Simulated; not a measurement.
**BAs: what the settings do to the optical spectrum**

Settings are changed, step by step, from a base run on BAs.

Calculated with an electronic-structure code; DFT, PBE, plane-wave PAW, default files, scalar-relativistic, independent-particle optical response without local fields.

## 1. Set-up

It takes space group F-43m (No. 216, cubic). Conventional cell: a = 4.777 Å, b = 4.777 Å, c = 4.777 Å, α = 90.00°, β = 90.00°, γ = 90.00°. Nearest to As lie 4 B at 2.07 Å. Nearest to B lie 4 As at 2.07 Å. Farther neighbours are not listed.

## 2. Spectrum

The spectrum is a sum over vertical transitions between filled and empty bands at the fixed density, so many empty bands are needed.

File input.yaml:

```yaml
crystal:
  lattice:
    - [0.0, 2.3885, 2.3885]
    - [2.3885, 0.0, 2.3885]
    - [2.3885, 2.3885, 0.0]
  atoms:
    - { symbol: As, position: [0.75, 0.75, 0.75] }
    - { symbol: B, position: [0.0, 0.0, 0.0] }
kpoints:
  mp_grid: { grid: [8, 8, 8] }
scf:
  occupations: { method: fixed }
hamiltonian:
  xc: pbe
  pseudopotentials: { kind: paw }
output:
  optics:
    e_range: [0, 20]
    de: 0.05
    sigma: 0.15
    nscf_kmesh: { grid: [10, 10, 10] }
    bands: { spectra_wanted_up_to: 20 }
```

Run with:

```
> dft run input.yaml --threads 4 --pin off --max-ram 8192MiB --backend cpu --events-out ev --progress --plain --runs-dir out
```

Numbers of over 12 decimals in the logs are rounded to 6 here.

The log of the run:

```text
[...]
Crystal: 2 atoms, lattice volume = 27.252 Å³
Basis set: ecut = 420 eV, 531 PW (Γ)
Bands: 13, of which v1, the nominal top of the filled ones, is band 9 counted from 1 (8 counted from 0)
[...]
Space group: F-43m (ITA 216), of the structure as read, at distance tolerance 3.0e-5 Å
k-points: 29 of 512 (time reversal used)
[...]
preconditioner: auto → none  [insulator: Δε(μ)=1.198 eV  Ē_g=12.415 eV  n_scr=8 (ndim 8)  ℏωp=20.1 eV  f_vac=0.001  ε∞_Penn≈3.6]
[...]
SCF 1 converged in 8 iterations: F = -5012.098094 eV  dr2 = 4.25e-12
[...]
SCF converged after 8 iterations
Free energy (F): -5012.098094 eV
[...]
Fermi energy:    11.126702 eV
[...]
(head of the table of spectra)
# eps_inf(xx yy zz) = 10.101798 10.101798 10.101798
# eps_inf_bands = all
# eps_inf_summed_bands(xx yy zz) = 10.063282 10.063282 10.063282
# eps_inf_completed(xx yy zz) = 10.101798 10.101798 10.101798
# k_sum = mesh_cells
# eps2_relative_error = 0.0020
# eps_inf_relative_error = 0.0037
# f_sum_n_eff(xx yy zz) = 8.543207 8.543207 8.543207 of n_electrons = 18.000000
# f_sum_n_eff_momentum_only(xx yy zz) = 8.291203 8.291203 8.291203
# n_bands = 25
# n_bands_set_by = photon_energy
# valid_up_to_ev = 30.825114
# evaluated_top_ev = 73.400000
# all_electron_strengths = true
# band_completion = completed
# lanczos_steps = 6
# wanted_up_to_ev = 20.000000
# change_inside_cells = 0.0001 (estimated)
```

Run time: 3.6 s. Hardware: 4 threads of Intel Xeon Platinum 8488C (Sapphire Rapids), shared host; peak memory 0.65 GiB; 13 s of CPU time.

Numbers from this step:

- electronic dielectric constant ε∞, mean over x, y and z (by symmetry where fewer were run): 10.10
- absorption onset, first axis (α over 10⁴ cm⁻¹, or the direct gap if that lies higher): 3.281 eV
- main peak of Im epsilon, first axis: 5.594 eV
- photocurrent from vertical transitions in a film 500 nm thick on a perfect mirror (two passes), AM1.5G, no front reflection, all carriers collected: 0.8652 mA/cm²
- least direct gap on the mesh: 3.281 eV
- bands summed: 25
- spectra valid up to: 30.83 eV
- program's estimate of the k-sum error in Im epsilon: 0.2 %
- electrons in the f-sum: 8.543

The Im ε, any direction by photon energy; read off at these points:

photon energy (eV), Im ε, any direction and a bar:
```
     2.50        0.0 
     3.00        0.0 
     3.50        3.9 ###
     4.00        8.7 ######
     4.50       14.9 ##########
     5.00       17.8 ############
     5.50       38.5 ###########################
     5.60       43.2 ##############################
     6.00       19.8 ##############
     6.50       14.8 ##########
     7.00       11.3 ########
     7.50        8.5 ######
     8.00        6.0 ####
     8.50        4.5 ###
     9.00        3.4 ##
     9.50        2.7 ##
    10.00        2.2 ##
    10.50        1.7 #
    11.00        1.9 #
    11.50        1.6 #
    12.00        1.3 #
    12.50        1.2 #
    13.00        1.2 #
    13.50        1.0 #
    14.00        0.9 #
    14.50        0.8 #
    15.00        0.7 #
    15.50        0.6 
    16.00        0.5 
    16.50        0.5 
    17.00        0.5 
    17.50        0.4 
    18.00        0.4 
    18.50        0.4 
    19.00        0.4 
    19.50        0.4 
    20.00        0.3
```

The Im ε, any direction has its highest peak at 5.6 eV. 

## 3. Spin-orbit coupling

Does spin-orbit coupling matter here? It needs spinor wave functions, so it costs several times more.

This step: DFT, PBE, plane-wave PAW, default files, with spin-orbit coupling, independent-particle optical response without local fields.

Changes to input.yaml since step 2:

```diff
@@ -14,3 +14,6 @@
   xc: pbe
-  pseudopotentials: { kind: paw }
+  pseudopotentials: { kind: paw_fr }
+magnetization:
+  noncollinear: true
+  spin_orbit: true
 output:
```

The log of the run:

```text
[...]
Crystal: 2 atoms, lattice volume = 27.252 Å³
Basis set: ecut = 420 eV, 531 PW (Γ)
Bands: 26, of which v1, the nominal top of the filled ones, is band 18 counted from 1 (17 counted from 0)
[...]
k-points: 29 of 512 (time reversal used)
[...]
SCF 1 converged in 9 iterations: F = -5012.224295 eV  dr2 = 3.58e-13
[...]
SCF converged after 9 iterations
Magnetization: |M| = 0.0000 μB,  M = (+0.0000, +0.0000, +0.0000) μB
[...]
Free energy (F): -5012.224295 eV
[...]
Fermi energy:    11.191029 eV
[...]
(head of the table of spectra)
# eps_inf(xx yy zz) = 10.103490 10.103490 10.103490
# eps_inf_bands = all
# eps_inf_summed_bands(xx yy zz) = 10.064244 10.064244 10.064244
# eps_inf_completed(xx yy zz) = 10.103490 10.103490 10.103490
# k_sum = mesh_cells
# eps2_relative_error = 0.0018
# eps_inf_relative_error = 0.0037
# f_sum_n_eff(xx yy zz) = 8.503996 8.503996 8.503996 of n_electrons = 18.000000
# f_sum_n_eff_momentum_only(xx yy zz) = 8.276132 8.276132 8.276132
# n_bands = 49
# n_bands_set_by = photon_energy
# valid_up_to_ev = 30.776864
# evaluated_top_ev = 73.850000
# all_electron_strengths = true
# band_completion = completed
# lanczos_steps = 6
# wanted_up_to_ev = 20.000000
# change_inside_cells = 0.0001 (estimated)
```

Run time: 18 s. Hardware: 4 threads; peak memory 0.98 GiB; 69 s of CPU time.

Read-outs, printed or worked out from the files:

| Property | Result |
| --- | --- |
| absorption onset, first axis (α over 10⁴ cm⁻¹, or the direct gap if that lies higher) | 3.075 eV |
| main peak of Im epsilon, first axis | 5.593 eV |
| photocurrent from vertical transitions in a film 500 nm thick on a perfect mirror (two passes), AM1.5G, no front reflection, all carriers collected | 1.401 mA/cm² |
| least direct gap on the mesh | 3.075 eV |
| bands summed | 49 |
| spectra valid up to | 30.78 eV |
| program's estimate of the k-sum error in Im epsilon | 0.18 % |
| electrons in the f-sum | 8.504 |

The runs together. Im ε against photon energy; read off at these points:

```tsv
photon energy (eV)	base run	spin-orbit coupling
2.50	0	0
3.00	0.00697	0.0869
3.50	3.85	3.67
4.00	8.67	8.65
4.50	14.9	14.7
5.00	17.8	17.8
5.50	38.5	38.4
5.60	43.2	43.0
6.00	19.8	19.8
6.50	14.8	14.8
7.00	11.3	11.4
7.50	8.49	8.49
8.00	5.96	5.97
8.50	4.46	4.46
9.00	3.43	3.44
9.50	2.73	2.74
10.00	2.22	2.23
10.50	1.73	1.74
11.00	1.90	1.91
11.50	1.59	1.58
12.00	1.32	1.32
12.50	1.24	1.24
13.00	1.17	1.17
13.50	1.01	1.01
14.00	0.881	0.883
14.50	0.797	0.795
15.00	0.743	0.741
15.50	0.639	0.643
16.00	0.528	0.530
16.50	0.512	0.510
17.00	0.498	0.498
17.50	0.440	0.441
18.00	0.406	0.407
18.50	0.398	0.399
19.00	0.382	0.382
19.50	0.358	0.358
20.00	0.272	0.272
```

ε∞ stays at 10.1, the least direct gap goes from 3.28 to 3.08 eV, the onset goes from 3.28 to 3.08 eV and the main peak stays at 5.59 eV, at 5.0 times the base run's time.

## 4. What came out

```
electronic dielectric constant ε∞, mean over x, y and z (by symmetry where fewer were run) (independent particles)                                  : 10.1
absorption onset, first axis (α over 10⁴ cm⁻¹, or the direct gap if that lies higher)                                                               : 3.28 eV
main peak of Im epsilon, first axis                                                                                                                 : 5.59 eV
photocurrent from vertical transitions in a film 500 nm thick on a perfect mirror (two passes), AM1.5G, no front reflection, all carriers collected : 0.865 mA/cm²
```

What this shows: ε∞ changes by under 1 % in “spin-orbit coupling”. Lines 0.15 eV wide carry a tail of absorption under the direct gap, past the threshold already at 3.16 eV. Excitons and phonon-assisted transitions are missing, and so are local fields; PBE gaps are as a rule too small, which pulls the onset down and ε∞ up. In the base run ε includes the program's bounded estimate of what the bands above those summed add.

[Logs are printed without paths, hosts, clocks, repeated set-up lines and the standing remarks that a program may print on its own settings, such as how far it seeks lower states.]

[Hosts, paths, dates, database ids (printed as entryN), source tags and the programs' standing remarks are cut or masked in the printed files.]
